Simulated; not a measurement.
# TaC (Fm-3m): zone-centre modes under pressure, part 2 of 2

Aim: how do the optical modes of TaC (Fm-3m) move with volume?

DFT PBEsol, scalar-relativistic, plane waves, PAW; PAW set soft_1.

So far. Step 3 (Tight relaxation): The forces vanish by symmetry and the pressure is 0.000 GPa, within the tolerances set. The cell now holds 10.94 Å³/atom.

The database entry behind the starting cell differs from later determinations by our own check (0.1 to 0.3 % short, probably kX units), so it need not match the best structure at ambient conditions.

## 4. Modes at rest

The force constants come from the linear response of the density to a displacement.

The modes at rest are the reference of the series.

File input.yaml:

```yaml
crystal:
  lattice:
    - [0.0, 2.2197614119, 2.2197614119]
    - [2.2197614119, 0.0, 2.2197614119]
    - [2.2197614119, 2.2197614119, 0.0]
  atoms:
    - { symbol: C, position: [0.5, 0.5, 0.5] }
    - { symbol: Ta, position: [0.0, 0.0, 0.0] }
kpoints:
  mp_grid: { grid: [16, 16, 16] }
hamiltonian:
  xc: pbesol
  pseudopotentials: { kind: paw, paw: { folder: soft_1 }, xc_functional: pbe }
scf:
  occupations: { method: methfessel_paxton, width: 0.2 }
output:
  eigenvalues: true
phonons:
  method: dfpt
```

On the command line:

```sh
> dft run input.yaml --threads 4 --pin off --max-ram 10240MiB --backend cpu --events-out ev --progress --plain --runs-dir out
```

Numbers of over 12 decimals in the logs are rounded to 6 here.

Log:

```text
[...]
Crystal: 2 atoms, lattice volume = 21.875 Å³
Basis set: ecut = 420 eV, 411 PW (Γ), exchange–correlation on 48×48×48 points (8 copies of the dense FFT grid, shifted against one another)
Bands: 13, of which v1, the nominal top of the filled ones, is band 9 counted from 1 (8 counted from 0)
Symmetry: 48 space group operations
k-points: 349 of 4096 (irreducible under 8 space group operations, time reversal used)
[...]
SCF iter   1: F=—  HF=-10056.306548 eV  |F-HF|=—  |Δ(HF+E_count)|=         —  Δρ=1.03e-1  dr2=3.29e0  ethr=3.10e-3  ⟨swp⟩=5.0  Hψ=49128  notcnv=0
automatic band count: the SCF goes on with 17 bands, as 13 were too few: they end inside the smearing window of the response
[...]
SCF iter   2: F=—  HF=-10055.952473 eV  |F-HF|=—  |Δ(HF+E_count)|=   3.54e-1  S|Δr|=    0.00e0  Δρ=7.78e-2  dr2=1.88e0  ethr=3.10e-3  ⟨swp⟩=1.3  Hψ=8827  notcnv=0  defer=123
[...]
SCF iter   8: F=-10055.462641 eV  HF=-10055.462641 eV  |F-HF|=3.64e-12  |Δ(HF+E_count)|=  9.46e-11  S|Δr|=    0.00e0  Δρ=2.47e-7  dr2=7.81e-12  ethr=1.00e-12  ⟨swp⟩=9.4  Hψ=31465  notcnv=0
SCF 1 converged in 8 iterations: F = -10055.462641 eV  dr2 = 7.81e-12
[...]
DFPT response loops at Γ: preconditioner auto → Kerker (q_TF=auto, 2.616 Å⁻¹) (partly filled bands, converged f_vac=0.000); β = 1.00, the filter's whole step (`scf.mixing.beta` (0.50) is not read by the response loops under this deck's `scf.mixing.preconditioner`; to damp them name `kerker` or `kerker_dos`, under which they read `scf.mixing.beta`, and type it under 1.00, their step now; both keys bind the ground state too); Broyden in place of MSR1
SCF converged after 8 iterations
[...]
Free energy (F): -10055.462641 eV
[...]
Internal energy: -10055.465644 eV  (E = F + TS)
E sigma→0 (E₀):  -10055.463392 eV
Entropy (-TS):   0.003003 eV (1.502 meV/atom)
Fermi energy:    19.955782 eV
[...]
--- Band table (eV; the first three rows and the last of 349) ---
  k-point 0: bands = [... 5 lower, 18.6174, 18.6174, 18.6174, 19.5125, 19.5125, 19.5125, 20.6527, 20.6527, ... 4 higher]
  k-point 1: bands = [... 5 lower, 18.0206, 18.3709, 18.3709, 19.1317, 19.1317, 19.8725, 21.5025, 21.5025, ... 4 higher]
  k-point 2: bands = [... 5 lower, 16.9868, 17.5007, 17.5007, 19.2968, 19.2968, 20.2902, 22.8648, 22.8648, ... 4 higher]
  k-point 348: bands = [... 5 lower, 14.6482, 14.9674, 14.9674, 21.6224, 21.6224, 24.1827, 25.0306, 26.5321, ... 4 higher]
--- Phonons (Γ-DFPT): 2 representative perturbations + reference, on 349 of 4096 k-points (Σ response iterations 6) ---
  k mesh reduced under 8 symmetry operations, with k and −k counted as one. Each operation leaves every solved perturbation unchanged. A smaller set is not used because it would not reduce the number of displacements times k-points to solve
  ASR residual: 1.810e-4 → 0.000e0 eV/Å²; symmetrization residual: 4.322e-7 eV/Å²
  ASR residual per site (eV/Å²): 1.81e-4 5.83e-5
  Γ frequencies (cm⁻¹): 0.00 0.00 0.00 564.92 564.92 564.92
  non-analytic LO–TO correction: not included (Born effective charges unavailable; polar crystals: no LO–TO splitting at Γ)
```

It took 15 s on 4 threads of Intel Xeon at 2.70GHz, shared host; peak memory 0.63 GiB; 46 s of CPU time.

The column dr2 measures how far the density is from self-consistency, as an energy; F and HF (Harris–Foulkes) agree once it is small.

This step gave:

```
sum-rule residual before enforcement                    : 1.81e-4 eV/Å²
point group                                             : m-3m
highest optical mode at the zone centre (no LO-TO term) : 564.9 cm⁻¹
lowest optical zone-centre mode                         : 564.9 cm⁻¹
```

Patterns of degenerate modes are one choice out of their space. The modes at Γ (shares of kinetic energy by element, %):

| mode | frequency (cm⁻¹) | symmetry | C % | Ta % |
| --- | --- | --- | --- | --- |
| 1 | 0.0 | acoustic | 6 | 94 |
| 2 | 0.0 | acoustic | 6 | 94 |
| 3 | 0.0 | acoustic | 6 | 94 |
| 4 | 564.9 | T1u | 94 | 6 |
| 5 | 564.9 | T1u | 94 | 6 |
| 6 | 564.9 | T1u | 94 | 6 |

Displacements in mode 5 (564.9 cm⁻¹), the largest set to 1:
```
C1   0.00  0.00  1.00
Ta2  0.00  0.00 -0.07
```

Before it was imposed, the acoustic sum rule was missed by 1.8e-4 eV/Å². Small misses are needed for a sound result but don't prove that mesh and cutoff are converged. The lowest optical mode is real, 565 cm⁻¹.

## 5. Ground state of a member: 1.06 times the volume at rest

The cell is set to 1.06 times the volume at rest; symmetry leaves nothing else free, so this is a single point.

input.yaml, the sections that differ from step 4:

```yaml
crystal:
  lattice:
    - [0.0, 2.2632971982, 2.2632971982]
    - [2.2632971982, 0.0, 2.2632971982]
    - [2.2632971982, 2.2632971982, 0.0]
  atoms:
    - { symbol: C, position: [0.5, 0.5, 0.5] }
    - { symbol: Ta, position: [0.0, 0.0, 0.0] }
output:
  forces: true
  stress: true
  eigenvalues: true
# kpoints, hamiltonian, scf: as in step 4
# phonons: removed
```

Log:

```text
[...]
Crystal: 2 atoms, lattice volume = 23.188 Å³
Basis set: ecut = 420 eV, 459 PW (Γ), exchange–correlation on 48×48×48 points (8 copies of the dense FFT grid, shifted against one another)
Bands: 13, of which v1, the nominal top of the filled ones, is band 9 counted from 1 (8 counted from 0)
Symmetry: 48 space group operations
[...]
k-points: 145 of 4096
[...]
SCF iter   1: F=—  HF=-10056.183269 eV  |F-HF|=—  |Δ(HF+E_count)|=         —  Δρ=9.65e-2  dr2=3.19e0  ethr=3.10e-3  ⟨swp⟩=4.9  Hψ=9230  notcnv=0
[...]
SCF iter   7: F=-10055.386018 eV  HF=-10055.386018 eV  |F-HF|=1.23e-8  |Δ(HF+E_count)|=   1.48e-7  S|Δr|=    0.00e0  Δρ=8.92e-6  dr2=1.60e-8  ethr=5.88e-10  ⟨swp⟩=5.8  Hψ=8154  notcnv=0
SCF 1 converged in 7 iterations: F = -10055.386018 eV  dr2 = 1.60e-8
[...]
SCF converged after 7 iterations
[...]
Free energy (F): -10055.386018 eV
[...]
Internal energy: -10055.389414 eV  (E = F + TS)
E sigma→0 (E₀):  -10055.386867 eV
Entropy (-TS):   0.003396 eV (1.698 meV/atom)
Fermi energy:    18.729139 eV
[...]
--- Stress (GPa, compression-positive) ---
      -17.788480      -0.000000      -0.000000
       -0.000000     -17.788480       0.000000
       -0.000000      -0.000000     -17.788480
  P = ⅓ Tr σ = -17.7885 GPa (-177.885 kbar)
--- Band table (eV; the first three rows and the last of 145) ---
  k-point 0: bands = [... 5 lower, 17.4839, 17.4839, 17.4839, 18.3120, 18.3120, 18.3120, 19.3490, 19.3490]
  k-point 1: bands = [... 5 lower, 16.9078, 17.2395, 17.2395, 17.9547, 17.9547, 18.6490, 20.1573, 20.1573]
  k-point 2: bands = [... 5 lower, 15.9059, 16.4086, 16.4086, 18.1134, 18.1134, 19.0306, 21.4386, 21.4386]
  k-point 144: bands = [... 5 lower, 13.6585, 13.8980, 13.8980, 20.2786, 20.2786, 22.5793, 23.3265, 24.6619]
```

Run time: 1.1 s. Hardware: 4 threads; peak memory 0.36 GiB; 2.8 s of CPU time.

This step gave:

| Property | Result |
| --- | --- |
| pressure | -17.79 GPa |
| volume per atom | 11.59 Å³ |

The forces vanish by symmetry, at a pressure of -17.79 GPa.

## 6. Zone-centre modes of the member: 1.06 times the volume at rest

The zone-centre modes follow for 1.06 times the volume at rest.

Changes to input.yaml since step 5:

```diff
@@ -16,4 +16,4 @@
 output:
-  forces: true
-  stress: true
   eigenvalues: true
+phonons:
+  method: dfpt
```

Log:

```text
[...]
Crystal: 2 atoms, lattice volume = 23.188 Å³
Basis set: ecut = 420 eV, 459 PW (Γ), exchange–correlation on 48×48×48 points (8 copies of the dense FFT grid, shifted against one another)
Bands: 13, of which v1, the nominal top of the filled ones, is band 9 counted from 1 (8 counted from 0)
Symmetry: 48 space group operations
k-points: 349 of 4096 (irreducible under 8 space group operations, time reversal used)
[...]
SCF iter   1: F=—  HF=-10056.183427 eV  |F-HF|=—  |Δ(HF+E_count)|=         —  Δρ=9.65e-2  dr2=3.18e0  ethr=3.10e-3  ⟨swp⟩=5.0  Hψ=48847  notcnv=0
[...]
SCF iter   9: F=-10055.386018 eV  HF=-10055.386018 eV  |F-HF|=3.64e-12  |Δ(HF+E_count)|=  5.46e-12  S|Δr|=    0.00e0  Δρ=5.23e-8  dr2=4.45e-13  ethr=1.00e-12  ⟨swp⟩=10.2  Hψ=26742  notcnv=0
SCF 1 converged in 9 iterations: F = -10055.386018 eV  dr2 = 4.45e-13
[...]
SCF converged after 9 iterations
[...]
Free energy (F): -10055.386018 eV
[...]
Internal energy: -10055.389414 eV  (E = F + TS)
E sigma→0 (E₀):  -10055.386867 eV
Entropy (-TS):   0.003396 eV (1.698 meV/atom)
Fermi energy:    18.729175 eV
[...]
--- Band table (eV; the first three rows and the last of 349) ---
  k-point 0: bands = [... 5 lower, 17.4839, 17.4839, 17.4839, 18.3121, 18.3121, 18.3121, 19.3490, 19.3490, ... 4 higher]
  k-point 1: bands = [... 5 lower, 16.9079, 17.2395, 17.2395, 17.9548, 17.9548, 18.6490, 20.1574, 20.1574, ... 4 higher]
  k-point 2: bands = [... 5 lower, 15.9060, 16.4086, 16.4086, 18.1135, 18.1135, 19.0307, 21.4387, 21.4387, ... 4 higher]
  k-point 348: bands = [... 5 lower, 13.6585, 13.8980, 13.8980, 20.2787, 20.2787, 22.5793, 23.3265, 24.6620, ... 4 higher]
[...]
ASR residual: 3.280e-5 → 0.000e0 eV/Å²; symmetrization residual: 5.447e-7 eV/Å²
  ASR residual per site (eV/Å²): 3.28e-5 1.38e-5
  Γ frequencies (cm⁻¹): 0.00 0.00 0.00 501.02 501.02 501.02
[...]
```

Run time: 13 s. Hardware: 4 threads; peak memory 0.64 GiB.

This step gave:

* sum-rule residual before enforcement: 3.28e-5 eV/Å²
* highest optical mode at the zone centre (no LO-TO term): 501.0 cm⁻¹
* lowest optical zone-centre mode: 501.0 cm⁻¹

Patterns of degenerate modes are one choice out of their space. The modes at Γ (shares of kinetic energy by element, %):

```csv
mode,frequency (cm⁻¹),symmetry,C %,Ta %
1,0.0,acoustic,6,94
2,0.0,acoustic,6,94
3,0.0,acoustic,6,94
4,501.0,T1u,94,6
5,501.0,T1u,94,6
6,501.0,T1u,94,6
```

The optical mode lies at 501.0 cm⁻¹.

Between step 4 and this run (volume ratio 1.06) the value for the highest optical mode at the zone centre (no LO-TO term) moves from 565 cm⁻¹ to 501 cm⁻¹ (-11 %).

## 7. Ground state of a member: 0.9 times the volume at rest

The cell is set to 0.9 times the volume at rest; symmetry leaves nothing else free, so this is a single point.

input.yaml, the sections that differ from step 6:

```yaml
crystal:
  lattice:
    - [0.0, 2.1431560795, 2.1431560795]
    - [2.1431560795, 0.0, 2.1431560795]
    - [2.1431560795, 2.1431560795, 0.0]
  atoms:
    - { symbol: C, position: [0.5, 0.5, 0.5] }
    - { symbol: Ta, position: [0.0, 0.0, 0.0] }
output:
  forces: true
  stress: true
  eigenvalues: true
# kpoints, hamiltonian, scf: as in step 6
# phonons: removed
```

Log:

```text
[...]
Crystal: 2 atoms, lattice volume = 19.688 Å³
Basis set: ecut = 420 eV, 387 PW (Γ), exchange–correlation on 48×48×48 points (8 copies of the dense FFT grid, shifted against one another)
Bands: 13, of which v1, the nominal top of the filled ones, is band 9 counted from 1 (8 counted from 0)
Symmetry: 48 space group operations
[...]
k-points: 145 of 4096
[...]
--- Band table (eV; the first three rows and the last of 145) ---
  k-point 0: bands = [... 5 lower, 20.7867, 20.7867, 20.7867, 21.8340, 21.8340, 21.8340, 23.1608, 23.1608]
  k-point 1: bands = [... 5 lower, 20.1590, 20.5446, 20.5446, 21.3947, 21.3947, 22.2290, 24.0966, 24.0966]
  k-point 2: bands = [... 5 lower, 19.0700, 19.6045, 19.6045, 21.5645, 21.5645, 22.7071, 25.6175, 25.6175]
  k-point 144: bands = [... 5 lower, 16.5634, 17.0806, 17.0806, 24.2124, 24.2124, 27.2902, 28.3479, 30.1800]
[key lines of the parts left out:]
SCF converged after 6 iterations
Free energy (F): -10055.180378 eV
Fermi energy:    22.315451 eV
P = ⅓ Tr σ = 45.2640 GPa (452.640 kbar)
```

It took 1 s on 4 threads; peak memory 0.35 GiB; 2.6 s of CPU time.

Numbers from this step:

```
pressure        : 45.26 GPa
volume per atom : 9.844 Å³
```

The forces vanish by symmetry, at a pressure of 45.26 GPa.

## 8. Modes of this member: 0.9 times the volume at rest

The zone-centre modes follow for 0.9 times the volume at rest.

Changes to input.yaml since step 7:

```diff
@@ -16,4 +16,4 @@
 output:
-  forces: true
-  stress: true
   eigenvalues: true
+phonons:
+  method: dfpt
```

Log:

```text
[...]
Crystal: 2 atoms, lattice volume = 19.688 Å³
Basis set: ecut = 420 eV, 387 PW (Γ), exchange–correlation on 48×48×48 points (8 copies of the dense FFT grid, shifted against one another)
Bands: 13, of which v1, the nominal top of the filled ones, is band 9 counted from 1 (8 counted from 0)
Symmetry: 48 space group operations
k-points: 349 of 4096 (irreducible under 8 space group operations, time reversal used)
[...]
k-point 2: bands = [... 5 lower, 19.0701, 19.6046, 19.6046, 21.5645, 21.5645, 22.7072, 25.6176, 25.6176, ... 4 higher]
  k-point 348: bands = [... 5 lower, 16.5635, 17.0806, 17.0806, 24.2125, 24.2125, 27.2902, 28.3480, 30.1801, ... 4 higher]
[...]
ASR residual: 1.069e-5 → 0.000e0 eV/Å²; symmetrization residual: 3.657e-7 eV/Å²
  ASR residual per site (eV/Å²): 1.07e-5 1.45e-6
  Γ frequencies (cm⁻¹): 0.00 0.00 0.00 681.18 681.18 681.18
[...]
[key lines of the parts left out:]
SCF converged after 8 iterations
Free energy (F): -10055.180378 eV
Fermi energy:    22.315516 eV
```

Run time: 11 s. Hardware: 4 threads; peak memory 0.6 GiB; 37 s of CPU time.

Numbers from this step:

| Quantity | Value |
| --- | --- |
| sum-rule residual before enforcement | 1.07e-5 eV/Å² |
| highest optical mode at the zone centre (no LO-TO term) | 681.2 cm⁻¹ |
| lowest optical zone-centre mode | 681.2 cm⁻¹ |

Patterns of degenerate modes are one choice out of their space. The modes at Γ (shares of kinetic energy by element, %):

```
mode  frequency (cm⁻¹)  symmetry  C %  Ta %
   1               0.0  acoustic    6    94
   2               0.0  acoustic    6    94
   3               0.0  acoustic    6    94
   4             681.2       T1u   94     6
   5             681.2       T1u   94     6
   6             681.2       T1u   94     6
```

The optical mode lies at 681.2 cm⁻¹.

For the highest optical mode at the zone centre (no LO-TO term), step 4 gave 565 cm⁻¹; this run, with volume ratio 0.9, gives 681 cm⁻¹ (+21 %).

## 9. The series together

The members are set side by side, also those not shown above.

Each row is one cell with its response, relaxed at fixed volume as far as symmetry leaves anything free; energies are extrapolated to zero smearing, and E0 is that at rest; shape and atoms are relaxed in each cell where symmetry leaves them free; all runs use 16×16×16 k points and Methfessel-Paxton smearing of 0.2 eV. State of the crystal along the series:

```
volume ratio  V (Å³/atom)  pressure (GPa)  E - E0 (meV/atom)
         0.9        9.844           45.26              141.2
        0.92        10.06           34.23              87.08
        0.94        10.28           24.29              47.23
        0.96         10.5           15.34              20.26
        0.98        10.72           7.271               4.89
        0.99        10.83           3.541              1.208
           1        10.94         1.04e-4                  0
        1.02        11.16          -6.556              4.525
        1.04        11.38          -12.46              17.57
        1.06        11.59          -17.79              38.26
```

Each mode is tracked from rest by its pattern, and modes that stay within 0.3 cm⁻¹ of each other stand once; shape and atoms are relaxed in each cell where symmetry leaves them free; all runs use 16×16×16 k points and Methfessel-Paxton smearing of 0.2 eV. Optical modes along the series:

```
V (Å³/atom)  mode 4 T1u (cm⁻¹)
      9.844              681.2
      10.06              656.8
      10.28                633
       10.5              609.8
      10.72              587.1
      10.83                576
      10.94              564.9
      11.16              543.2
      11.38              521.9
      11.59                501
```

From cubic fits (parabolas where under five rows exist) of ln ω and P against ln V through the rows within about 4 % of rest: γ = −d ln ω / d ln V and dω/dP = γ ω / B. Slopes at rest:

```csv
mode,fitted frequency at rest (cm⁻¹),Grüneisen parameter γ,dω/dP (cm⁻¹/GPa)
mode 4 T1u,564.9,1.95,3.18
```

## 10. What came out

| Item | Value |
| --- | --- |
| members | 10 |
| highest optical mode at the zone centre (no LO-TO term), at rest | 564.9 cm⁻¹ |
| bulk modulus at rest | 345 GPa |
| mode 4 T1u, γ | 1.95 |

What this shows: The series spans -17.8 to 45.3 GPa, and the slope at rest gives a bulk modulus of 345 GPa. The optical mode has γ = 1.95 and moves by 3.2 cm⁻¹ for each GPa. One k mesh and one cutoff serve the ground states and modes of all volumes. These are harmonic frequencies at zero temperature: anharmonic shifts, linewidths and thermal expansion are left out. Spin-orbit coupling is left out, which can matter for the heavy elements here. With no gap, or one that is small against the smearing, the frequencies hang on the k mesh and the smearing, most of all near Kohn anomalies. The runs are without spin polarisation, although the cell has an odd electron count. The PAW files were made for PBE; the program adapts parts of them to the functional of the run, but their partial waves stay those of PBE, an approximation that was not tested in this session. Only the zone centre was solved, so an instability at another wavevector cannot show here.

[Logs are printed without paths, hosts, clocks, repeated set-up lines and the standing remarks that a program may print on its own settings, such as how far it seeks lower states.]

[Hosts, paths, dates, database ids (printed as entryN), source tags and the programs' standing remarks are cut or masked in the printed files.]
